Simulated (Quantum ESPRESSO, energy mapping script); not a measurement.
# Spin model of CrPdO2 from collinear orders

How strongly do the moments of CrPdO2 couple under PBE+U (3.5 eV), QE, GBRV? The plan is to run several orders and fit a Heisenberg model.

Method: PBE with U = 3.5 eV on Cr d, ortho-atomic projectors; plane waves, U on orthogonalised atomic orbitals unless named otherwise, collinear spin, no spin–orbit coupling, in Quantum ESPRESSO 7.5.

### 1. The starting structure

The structure is trigonal, space group R-3m (No. 166). The conventional cell has a = 2.944 Å, b = 2.944 Å, c = 18.058 Å, α = 90.00°, β = 90.00°, γ = 120.00°. Nearest to Cr lie 6 O at 1.97 Å. Pd has 2 O at 2.01 Å nearest. Nearest to O lie 3 Cr at 1.97 Å and 1 Pd at 2.01 Å. Farther neighbours and most contacts between anions are not listed.

Structure file:

```cif
data_structure
_symmetry_space_group_name_H-M 'R-3m:H'
_symmetry_Int_Tables_number 166
_cell_length_a 2.9441
_cell_length_b 2.9441
_cell_length_c 18.0582
_cell_angle_alpha 90.000
_cell_angle_beta 90.000
_cell_angle_gamma 120.000
_cell_volume 135.55
loop_
_atom_site_label
_atom_site_type_symbol
_atom_site_symmetry_multiplicity
_atom_site_Wyckoff_symbol
_atom_site_fract_x
_atom_site_fract_y
_atom_site_fract_z
_atom_site_occupancy
Cr1 Cr 3 b 0.66667 0.33333 0.83333 1
Pd1 Pd 3 a 0.00000 0.00000 0.00000 1
O1 O 6 c 0.00000 0.00000 0.88867 1
```

The cell comes from a database of computed structures, and need not be the one that the compound takes in experiment.

A Hubbard U penalises fractional filling of the shell. It raises the cost of virtual hops to the neighbours, so couplings that rest on such hops usually weaken. These runs use Quantum ESPRESSO.

### 2. Order 1: parallel, cell A of 8 atoms

Each cell gets its own parallel run on the same mesh, so that most of the mesh error cancels in the differences.

The potential files are GBRV's for PBE; pw.x takes the functional from them.

Contents of pw.in:

```
&control
  calculation = 'scf'
  prefix = 'pw'
  outdir = './tmp/'
  pseudo_dir = './pseudo/'
  verbosity = 'low'
/
&system
  ibrav = 0
  nat = 8
  ntyp = 3
  ecutwfc = 45
  ecutrho = 360
  nbnd = 64
  occupations = 'smearing'
  smearing = 'fd'
  degauss = 0.00367493
  nspin = 2
  starting_magnetization(1) = 0.2143
/
&electrons
  conv_thr = 2.0e-08
  electron_maxstep = 120
  mixing_beta = 0.3
  mixing_mode = 'plain'
/
ATOMIC_SPECIES
  Cr 51.9961 Cr.upf
  Pd 106.4200 Pd.upf
  O 15.9990 O.upf
CELL_PARAMETERS angstrom
  -1.47205629 2.54967629 0.00000000
  -4.41616887 -2.54967629 0.00000000
  1.47205629 0.84989209 6.01939764
ATOMIC_POSITIONS crystal
  Cr 0.50000000 0.00000000 0.50000000
  Cr 0.00000000 0.50000000 0.50000000
  Pd 0.50000000 0.50000000 0.00000000
  Pd 0.00000000 0.00000000 0.00000000
  O 0.50000000 0.38867409 0.66602227
  O 0.00000000 0.88867409 0.66602227
  O 0.50000000 0.61132591 0.33397773
  O 0.00000000 0.11132591 0.33397773
K_POINTS automatic
  10 6 5 0 0 0
HUBBARD {ortho-atomic}
U Cr-3d 3.5
```

On the command line:

```sh
OMP_NUM_THREADS=1 mpirun -n 8 pw.x -nk 8 -in pw.in > pw.out
```

The log of the run:

```text
Program PWSCF v.7.5 starts
[...]
unit-cell volume          =     609.8445 (a.u.)^3
     number of atoms/cell      =            8
[...]
number of electrons       =        84.00
     number of Kohn-Sham states=           64
     kinetic-energy cutoff     =      45.0000  Ry
     charge density cutoff     =     360.0000  Ry
     scf convergence threshold =      2.0E-08
[...]
Exchange-correlation= SLA  PW   PBE  PBE
[...]
Hubbard projectors: ortho-atomic
     Hubbard parameters of DFT+U (Dudarev formulation) in eV:
[...]
atomic species   magnetization
[...]
4 Sym. Ops., with inversion, found
[...]
number of k points=    96  Fermi-Dirac smearing, width (Ry)=  0.0037
[...]
Number of occupied Hubbard levels =    6.8000
     Atomic wfc used for Hubbard projectors are orthogonalized
[...]
iteration #  1     ecut=    45.00 Ry     beta= 0.30
[...]
Number of occupied Hubbard levels =   14.9668
[...]
total energy              =    -851.26983548 Ry
     estimated scf accuracy    <      61.90798377 Ry
     total magnetization       =     5.00 Bohr mag/cell
     absolute magnetization    =     5.26 Bohr mag/cell
     iteration #  2     ecut=    45.00 Ry     beta= 0.30
[...]
total energy              =    -872.69722015 Ry
     estimated scf accuracy    <     121.23699552 Ry
     total magnetization       =     0.48 Bohr mag/cell
     absolute magnetization    =     0.58 Bohr mag/cell
     iteration #  3     ecut=    45.00 Ry     beta= 0.30
[...]
total energy              =    -878.05766881 Ry
     estimated scf accuracy    <      27.84208012 Ry
     total magnetization       =     0.07 Bohr mag/cell
     absolute magnetization    =     1.03 Bohr mag/cell
     iteration #  4     ecut=    45.00 Ry     beta= 0.30
[...]
total energy              =    -876.61308266 Ry
     estimated scf accuracy    <      12.29260341 Ry
     total magnetization       =     2.02 Bohr mag/cell
     absolute magnetization    =     2.95 Bohr mag/cell
     iteration #  5     ecut=    45.00 Ry     beta= 0.30
[...]
total energy              =    -877.26220850 Ry
     estimated scf accuracy    <       0.83573734 Ry
     total magnetization       =     4.78 Bohr mag/cell
     absolute magnetization    =     5.80 Bohr mag/cell
     iteration #  6     ecut=    45.00 Ry     beta= 0.30
[...]
total energy              =    -877.44576435 Ry
     estimated scf accuracy    <       0.21730892 Ry
     total magnetization       =     5.84 Bohr mag/cell
     absolute magnetization    =     6.44 Bohr mag/cell
     iteration #  7     ecut=    45.00 Ry     beta= 0.30
[...]
total energy              =    -877.56114553 Ry
     estimated scf accuracy    <       0.21432429 Ry
     total magnetization       =     5.72 Bohr mag/cell
     absolute magnetization    =     6.31 Bohr mag/cell
     iteration #  8     ecut=    45.00 Ry     beta= 0.30
[...]
total energy              =    -877.51136072 Ry
     estimated scf accuracy    <       0.56091420 Ry
     total magnetization       =     5.53 Bohr mag/cell
     absolute magnetization    =     6.07 Bohr mag/cell
     iteration #  9     ecut=    45.00 Ry     beta= 0.30
[...]
total energy              =    -877.53264419 Ry
     estimated scf accuracy    <       0.07932826 Ry
     total magnetization       =     5.90 Bohr mag/cell
     absolute magnetization    =     6.33 Bohr mag/cell
     iteration # 10     ecut=    45.00 Ry     beta= 0.30
[...]
total energy              =    -877.53237090 Ry
     estimated scf accuracy    <       0.01806680 Ry
     total magnetization       =     5.92 Bohr mag/cell
     absolute magnetization    =     6.37 Bohr mag/cell
[...]
total energy              =    -877.53370403 Ry
[...]
iteration # 15     ecut=    45.00 Ry     beta= 0.30
[...]
total energy              =    -877.53372862 Ry
     estimated scf accuracy    <       0.00001742 Ry
     total magnetization       =     5.89 Bohr mag/cell
     absolute magnetization    =     6.34 Bohr mag/cell
     iteration # 16     ecut=    45.00 Ry     beta= 0.30
[...]
total energy              =    -877.53373534 Ry
     estimated scf accuracy    <       0.00000402 Ry
     total magnetization       =     5.89 Bohr mag/cell
     absolute magnetization    =     6.33 Bohr mag/cell
     iteration # 17     ecut=    45.00 Ry     beta= 0.30
[...]
total energy              =    -877.53373719 Ry
     estimated scf accuracy    <       0.00000092 Ry
     total magnetization       =     5.89 Bohr mag/cell
     absolute magnetization    =     6.33 Bohr mag/cell
     iteration # 18     ecut=    45.00 Ry     beta= 0.30
[...]
total energy              =    -877.53373758 Ry
     estimated scf accuracy    <       0.00000012 Ry
     total magnetization       =     5.89 Bohr mag/cell
     absolute magnetization    =     6.32 Bohr mag/cell
     iteration # 19     ecut=    45.00 Ry     beta= 0.30
[...]
Magnetic moment per site  (integrated on atomic sphere of radius R)
     atom   1 (R=0.276)  charge= 10.8858  magn=  2.4722
     atom   2 (R=0.276)  charge= 10.8858  magn=  2.4722
     atom   3 (R=0.282)  charge= 11.9978  magn= -0.0154
     atom   4 (R=0.282)  charge= 11.9978  magn= -0.0154
     atom   5 (R=0.276)  charge=  5.5014  magn= -0.0286
     atom   6 (R=0.276)  charge=  5.5014  magn= -0.0286
     atom   7 (R=0.276)  charge=  5.5014  magn= -0.0286
     atom   8 (R=0.276)  charge=  5.5014  magn= -0.0286
     End of self-consistent calculation
     =================== HUBBARD OCCUPATIONS ===================
     ------------------------ ATOM    1 ------------------------
     Tr[ns(  1)] (up, down, total) =   3.58599  0.57160  4.15759
     Atomic magnetic moment for atom   1 =   3.01438
     SPIN  1
     eigenvalues:
       0.315  0.315  0.985  0.985  0.986
     eigenvectors (columns):
       0.000 -0.000 -0.000 -0.008  1.000
      -0.693 -0.400 -0.300 -0.520 -0.004
      -0.400  0.693  0.520 -0.300 -0.002
      -0.300  0.520 -0.693  0.400  0.003
      -0.520 -0.300  0.400  0.693  0.006
     occupation matrix ns (before diag.):
       0.986  0.000  0.000  0.000  0.000
       0.000  0.556 -0.000 -0.000 -0.322
       0.000 -0.000  0.556 -0.322 -0.000
       0.000 -0.000 -0.322  0.744  0.000
[...]
SPIN  2
     eigenvalues:
[...]
eigenvectors (columns):
[...]
occupation matrix ns (before diag.):
[...]
------------------------ ATOM    2 ------------------------
     Tr[ns(  2)] (up, down, total) =   3.58600  0.57162  4.15762
     Atomic magnetic moment for atom   2 =   3.01439
     SPIN  1
     eigenvalues:
[...]
eigenvectors (columns):
[...]
occupation matrix ns (before diag.):
[...]
SPIN  2
     eigenvalues:
[...]
eigenvectors (columns):
[...]
occupation matrix ns (before diag.):
       0.045  0.000  0.000 -0.000 -0.000
       0.000  0.147 -0.000 -0.000  0.070
       0.000 -0.000  0.147  0.070 -0.000
      -0.000 -0.000  0.070  0.116 -0.000
      -0.000  0.070 -0.000 -0.000  0.116
     Number of occupied Hubbard levels =    8.3152
     Number of k-points >= 100: set verbosity='high' to print the bands.
     the Fermi energy is    13.2298 ev
!    total energy              =    -877.53373768 Ry
     estimated scf accuracy    <       0.00000001 Ry
     smearing contrib. (-TS)   =      -0.00096421 Ry
     internal energy E=F+TS    =    -877.53277346 Ry
     The total energy is F=E-TS. E is the sum of the following terms:
     one-electron contribution =    -319.10921607 Ry
     hartree contribution      =     212.12881317 Ry
     xc contribution           =    -137.17415591 Ry
     ewald contribution        =    -633.62375290 Ry
     Hubbard energy            =       0.24553825 Ry
     total magnetization       =     5.89 Bohr mag/cell
     absolute magnetization    =     6.32 Bohr mag/cell
     convergence has been achieved in  19 iterations
=------------------------------------------------------------------------------=
   JOB DONE.
=------------------------------------------------------------------------------=
```

It took 2.6 min on 8 MPI ranks of Arm Neoverse V2, shared host; peak memory 1.7 GiB; 21 min of CPU time.

Spin moment in the sphere by atom:

| atom | spin moment in the sphere (μB) |
| --- | --- |
| Cr1 | 2.47 |
| Cr2 | 2.47 |
| Pd3 | -0.02 |
| Pd4 | -0.02 |
| O5 | -0.03 |
| O6 | -0.03 |
| O7 | -0.03 |
| O8 | -0.03 |

The run ends ferromagnetic.

### 3. Order 2: compensated +−, cell A of 8 atoms

This order reverses 4 of the 6 neighbours at 2.94 Å and 4 of the 6 neighbours at 6.25 Å, counted for an average magnetic atom.

Edit pw.in of step 2 so:

```diff
@@ -10,6 +10,6 @@
   nat = 8
-  ntyp = 3
+  ntyp = 4
   ecutwfc = 45
   ecutrho = 360
-  nbnd = 64
+  nbnd = 61
   occupations = 'smearing'
@@ -19,2 +19,3 @@
   starting_magnetization(1) = 0.2143
+  starting_magnetization(2) = -0.2143
 /
@@ -27,3 +28,4 @@
 ATOMIC_SPECIES
-  Cr 51.9961 Cr.upf
+  Cr1 51.9961 Cr.upf
+  Cr2 51.9961 Cr.upf
   Pd 106.4200 Pd.upf
@@ -35,4 +37,4 @@
 ATOMIC_POSITIONS crystal
-  Cr 0.50000000 0.00000000 0.50000000
-  Cr 0.00000000 0.50000000 0.50000000
+  Cr1 0.50000000 0.00000000 0.50000000
+  Cr2 0.00000000 0.50000000 0.50000000
   Pd 0.50000000 0.50000000 0.00000000
@@ -46,2 +48,3 @@
 HUBBARD {ortho-atomic}
-U Cr-3d 3.5
+U Cr1-3d 3.5
+U Cr2-3d 3.5
```

The log of the run:

```text
[banner, memory and clock lines left out]
Program PWSCF v.7.5 starts
[...]
unit-cell volume          =     609.8445 (a.u.)^3
     number of atoms/cell      =            8
[...]
number of electrons       =        84.00
     number of Kohn-Sham states=           61
     kinetic-energy cutoff     =      45.0000  Ry
     charge density cutoff     =     360.0000  Ry
     scf convergence threshold =      2.0E-08
[...]
Exchange-correlation= SLA  PW   PBE  PBE
[...]
Hubbard projectors: ortho-atomic
     Hubbard parameters of DFT+U (Dudarev formulation) in eV:
[...]
atomic species   magnetization
[...]
4 Sym. Ops., with inversion, found
[...]
number of k points=    96  Fermi-Dirac smearing, width (Ry)=  0.0037
[...]
Number of occupied Hubbard levels =    6.8000
     Atomic wfc used for Hubbard projectors are orthogonalized
[...]
iteration #  1     ecut=    45.00 Ry     beta= 0.30
[...]
Number of occupied Hubbard levels =   15.2704
[...]
total energy              =    -849.86357760 Ry
     estimated scf accuracy    <      64.88120710 Ry
     total magnetization       =     0.00 Bohr mag/cell
     absolute magnetization    =     4.87 Bohr mag/cell
     iteration #  2     ecut=    45.00 Ry     beta= 0.30
[...]
total energy              =    -872.46276327 Ry
     estimated scf accuracy    <     128.26996762 Ry
     total magnetization       =    -0.00 Bohr mag/cell
     absolute magnetization    =     0.44 Bohr mag/cell
     iteration #  3     ecut=    45.00 Ry     beta= 0.30
[...]
total energy              =    -878.32956861 Ry
     estimated scf accuracy    <      29.36750168 Ry
     total magnetization       =     0.00 Bohr mag/cell
     absolute magnetization    =     0.68 Bohr mag/cell
[...]
total energy              =    -877.53487185 Ry
[...]
iteration # 18     ecut=    45.00 Ry     beta= 0.30
[...]
total energy              =    -877.53487200 Ry
     estimated scf accuracy    <       0.00000006 Ry
     total magnetization       =     0.00 Bohr mag/cell
     absolute magnetization    =     6.29 Bohr mag/cell
     iteration # 19     ecut=    45.00 Ry     beta= 0.30
[...]
Magnetic moment per site  (integrated on atomic sphere of radius R)
     atom   1 (R=0.276)  charge= 10.8816  magn=  2.4436
     atom   2 (R=0.276)  charge= 10.8815  magn= -2.4436
     atom   3 (R=0.282)  charge= 11.9981  magn= -0.0073
[...]
atom   7 (R=0.276)  charge=  5.5017  magn=  0.0070
     atom   8 (R=0.276)  charge=  5.5017  magn= -0.0070
     End of self-consistent calculation
     =================== HUBBARD OCCUPATIONS ===================
     ------------------------ ATOM    1 ------------------------
     Tr[ns(  1)] (up, down, total) =   3.57027  0.58596  4.15622
     Atomic magnetic moment for atom   1 =   2.98431
     SPIN  1
     eigenvalues:
       0.304  0.315  0.983  0.983  0.985
     eigenvectors (columns):
      -0.000 -0.009  0.000  0.989  0.148
      -0.395  0.690 -0.306  0.084 -0.517
[...]
occupation matrix ns (before diag.):
[...]
SPIN  2
     eigenvalues:
[...]
eigenvectors (columns):
[...]
occupation matrix ns (before diag.):
[...]
------------------------ ATOM    2 ------------------------
     Tr[ns(  2)] (up, down, total) =   0.58595  3.57025  4.15620
     Atomic magnetic moment for atom   2 =  -2.98430
     SPIN  1
     eigenvalues:
[...]
eigenvectors (columns):
[...]
occupation matrix ns (before diag.):
[...]
SPIN  2
     eigenvalues:
[...]
eigenvectors (columns):
[...]
occupation matrix ns (before diag.):
[...]
0.002  0.003 -0.327  0.731  0.005
       0.003 -0.324  0.003  0.005  0.737
     Number of occupied Hubbard levels =    8.3124
     Number of k-points >= 100: set verbosity='high' to print the bands.
     the Fermi energy is    13.2426 ev
!    total energy              =    -877.53487209 Ry
     estimated scf accuracy    <          8.4E-09 Ry
     smearing contrib. (-TS)   =      -0.00093834 Ry
     internal energy E=F+TS    =    -877.53393374 Ry
     The total energy is F=E-TS. E is the sum of the following terms:
     one-electron contribution =    -319.04549017 Ry
     hartree contribution      =     212.04760268 Ry
     xc contribution           =    -137.16033826 Ry
     ewald contribution        =    -633.62375290 Ry
     Hubbard energy            =       0.24804492 Ry
     total magnetization       =     0.00 Bohr mag/cell
     absolute magnetization    =     6.29 Bohr mag/cell
     convergence has been achieved in  19 iterations
```

Elapsed: 2.4 min, on 8 MPI ranks; peak memory 1.7 GiB.

Spin moment in the sphere by atom:

| atom | spin moment in the sphere (μB) |
| --- | --- |
| Cr1 | 2.44 |
| Cr2 | -2.44 |
| Pd3 | -0.01 |
| Pd4 | 0.01 |
| O5 | 0.01 |
| O6 | -0.01 |
| O7 | 0.01 |
| O8 | -0.01 |

The run ends antiferromagnetic, 7.81 meV a magnetic atom below the parallel order of its cell (energies taken at zero occupation width, not the printed F).

### 4. Parallel start in cell B (8 atoms)

The parallel order again, as the reference for this cell.

This run holds the same structure in another cell (α 105.8 → 97.8°, β 90.0 → 103.6°).

Contents of pw.in:

```
&control
  calculation = 'scf'
  prefix = 'pw'
  outdir = './tmp/'
  pseudo_dir = './pseudo/'
  verbosity = 'low'
/
&system
  ibrav = 0
  nat = 8
  ntyp = 3
  ecutwfc = 45
  ecutrho = 360
  nbnd = 64
  occupations = 'smearing'
  smearing = 'fd'
  degauss = 0.00367493
  nspin = 2
  starting_magnetization(1) = 0.2143
/
&electrons
  conv_thr = 2.0e-08
  electron_maxstep = 120
  mixing_beta = 0.3
  mixing_mode = 'plain'
/
ATOMIC_SPECIES
  Cr 51.9961 Cr.upf
  Pd 106.4200 Pd.upf
  O 15.9990 O.upf
CELL_PARAMETERS angstrom
  -2.94411258 0.00000000 0.00000000
  0.00000000 5.09935257 0.00000000
  1.47205629 -0.84989209 -6.01939764
ATOMIC_POSITIONS crystal
  Cr 0.25000000 0.75000000 0.50000000
  Cr 0.75000000 0.25000000 0.50000000
  Pd 0.00000000 0.00000000 0.00000000
  Pd 0.50000000 0.50000000 0.00000000
  O 0.66698886 0.55566295 0.33397773
  O 0.16698886 0.05566296 0.33397773
  O 0.83301114 0.94433705 0.66602227
  O 0.33301114 0.44433704 0.66602227
K_POINTS automatic
  10 6 10 0 0 0
HUBBARD {ortho-atomic}
U Cr-3d 3.5
```

The log of the run:

```text
[banner, memory and clock lines left out]
Program PWSCF v.7.5 starts
[...]
unit-cell volume          =     609.8445 (a.u.)^3
     number of atoms/cell      =            8
[...]
number of electrons       =        84.00
     number of Kohn-Sham states=           64
     kinetic-energy cutoff     =      45.0000  Ry
     charge density cutoff     =     360.0000  Ry
[...]
The total energy is F=E-TS. E is the sum of the following terms:
     one-electron contribution =    -319.10914350 Ry
     hartree contribution      =     212.12872711 Ry
     xc contribution           =    -137.17413787 Ry
     ewald contribution        =    -633.62375331 Ry
     Hubbard energy            =       0.24554026 Ry
     total magnetization       =     5.89 Bohr mag/cell
     absolute magnetization    =     6.32 Bohr mag/cell
     convergence has been achieved in  18 iterations
[key lines of the parts left out:]
!    total energy              =    -877.53373634 Ry
the Fermi energy is    13.2294 ev
```

Wall time 4.3 min (8 MPI ranks); peak memory 2.2 GiB; 34 min of CPU time.

The run ends ferromagnetic. For each magnetic atom its energy differs from the parallel run of the first cell by 0.03 meV, an error that one common reference would have brought in.

### 5. Run 4 (compensated +−; cell B, 8 atoms)

This order reverses 4 of the 6 neighbours at 2.94 Å and 2 of the 6 neighbours at 6.25 Å, counted for an average magnetic atom.

Edit pw.in of step 4 so:

```diff
@@ -10,6 +10,6 @@
   nat = 8
-  ntyp = 3
+  ntyp = 4
   ecutwfc = 45
   ecutrho = 360
-  nbnd = 64
+  nbnd = 61
   occupations = 'smearing'
@@ -19,2 +19,3 @@
   starting_magnetization(1) = 0.2143
+  starting_magnetization(2) = -0.2143
 /
@@ -27,3 +28,4 @@
 ATOMIC_SPECIES
-  Cr 51.9961 Cr.upf
+  Cr1 51.9961 Cr.upf
+  Cr2 51.9961 Cr.upf
   Pd 106.4200 Pd.upf
@@ -35,4 +37,4 @@
 ATOMIC_POSITIONS crystal
-  Cr 0.25000000 0.75000000 0.50000000
-  Cr 0.75000000 0.25000000 0.50000000
+  Cr1 0.25000000 0.75000000 0.50000000
+  Cr2 0.75000000 0.25000000 0.50000000
   Pd 0.00000000 0.00000000 0.00000000
@@ -46,2 +48,3 @@
 HUBBARD {ortho-atomic}
-U Cr-3d 3.5
+U Cr1-3d 3.5
+U Cr2-3d 3.5
```

The log of the run:

```text
[banner, memory and clock lines left out]
Program PWSCF v.7.5 starts
[...]
unit-cell volume          =     609.8445 (a.u.)^3
     number of atoms/cell      =            8
[...]
number of electrons       =        84.00
     number of Kohn-Sham states=           61
     kinetic-energy cutoff     =      45.0000  Ry
     charge density cutoff     =     360.0000  Ry
[...]
The total energy is F=E-TS. E is the sum of the following terms:
     one-electron contribution =    -319.04334968 Ry
     hartree contribution      =     212.04334324 Ry
     xc contribution           =    -137.15880543 Ry
     ewald contribution        =    -633.62375331 Ry
     Hubbard energy            =       0.24842081 Ry
     total magnetization       =    -0.00 Bohr mag/cell
     absolute magnetization    =     6.24 Bohr mag/cell
     convergence has been achieved in  20 iterations
[key lines of the parts left out:]
!    total energy              =    -877.53508940 Ry
the Fermi energy is    13.2453 ev
```

Run time: 4.5 min. Hardware: 8 MPI ranks; peak memory 2.2 GiB.

The run ends antiferromagnetic, 9.29 meV a magnetic atom below the parallel order of its cell (energies taken at zero occupation width, not the printed F).

(Continued in part 2 of 2.)

[Logs and program files are shortened in this print: banners, set-up blocks, solver, clock and traceback lines can be left out without a mark of their own.]

[Logs are printed without paths, hosts, clocks, repeated set-up lines and the standing remarks that a program may print on its own settings, such as how far it seeks lower states.]

[Hosts, paths, dates, database ids (printed as entryN), source tags and the programs' standing remarks are cut or masked in the printed files.]

[Where a cell is said to come from a database of computed structures, the database is the Materials Project.]
